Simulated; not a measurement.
## Be (P6_3/mmc, 2 atoms in the cell): optical mode 1 E2g against strain, fitted and tested on a withheld row

System: Be (P6_3/mmc, 2 atoms in the cell), 2 Be in the cell. From the study “Be (P6_3/mmc, 2 atoms in the cell): modes against uniaxial strain along c”.

Method: DFT PBEsol, scalar-relativistic, plane waves, PAW; PAW set soft_1. Settings shared by all rows: cutoff 420 eV. These are harmonic frequencies at zero temperature: anharmonic shifts, linewidths and thermal expansion are left out. The PAW files were made for PBE; the program adapts parts of them to the functional of the run, but their partial waves stay those of PBE, an approximation that was not tested in this session. Only the zone centre was solved, so an instability at another wavevector cannot show here.

Optical modes are counted from below at rest and tracked from member to member by their patterns, and modes that stay within 0.3 cm⁻¹ of each other stand once; labels, where given, are those at rest; the edges not held and the atoms are relaxed in each cell; all runs use 24×24×12 k points and Methfessel-Paxton smearing of 0.2 eV.

The table, with one value held back:

| strain (%) | optical mode 1 E2g (cm⁻¹) |
| --- | --- |
| -4 | 508.61 |
| -3 | 496.93 |
| -2 | 486.10 |
| -1 | 475.79 |
| 0 | 465.95 |
| 1 | 456.70 |
| 2 | ? |
| 3 | 439.94 |
| 4 | 432.36 |

Q: What optical mode 1 E2g should the row at strain = 2 % hold? Fit a suitable law to the other rows.

**Law.** A mode that keeps its pattern shifts smoothly with strain, linearly at first; a cubic holds the slope and its change. In symbols, ω = c0 + c1 x + c2 x² + c3 x³, x in %, with optical mode 1 E2g in cm⁻¹.

**Fit.** Least squares on 8 rows gives c0 = 465.948, c1 = -9.4952, c2 = 0.282 and c3 = -0.0019878.

| strain (%) | computed | fit | computed − fit |
| --- | --- | --- | --- |
| -4 | 508.61 | 508.568 | 0.042 |
| -3 | 496.93 | 497.025 | -0.095 |
| -2 | 486.10 | 486.082 | 0.018 |
| -1 | 475.79 | 475.727 | 0.063 |
| 0 | 465.95 | 465.948 | 0.002 |
| 1 | 456.70 | 456.733 | -0.033 |
| 3 | 439.94 | 439.947 | -0.007 |
| 4 | 432.36 | 432.352 | 0.008 |

At zero strain the mode shifts by -9.5 cm⁻¹, or -2.04 %, for each percent of strain.

**Prediction.** At strain = 2 % the law predicts 448.070 cm⁻¹. The computed value is 448.03 cm⁻¹, 0.040 below the prediction (under 0.1 % of it). The row lies between fitted rows, so this is an interpolation. The miss is about equal to the rms residual of the fit, 0.045.

Measured cost of this study's runs, whether or not they are used above (PBEsol, Be, 2 atoms, cutoff 420 eV), all on 4 threads of Arm Neoverse V1, shared host:

| run | k-mesh | runs | wall time |
| --- | --- | --- | --- |
| cell relaxation | 21×21×12 | 1 | 4.5 s |
| cell relaxation | 24×24×12 | 9 | 3.8 to 9.7 s each |
| DFPT phonons | 24×24×12 | 9 | 5.9 to 7 s each |

[Hosts, paths, dates, database ids (printed as entryN), source tags and the programs' standing remarks are cut or masked in the printed files.]
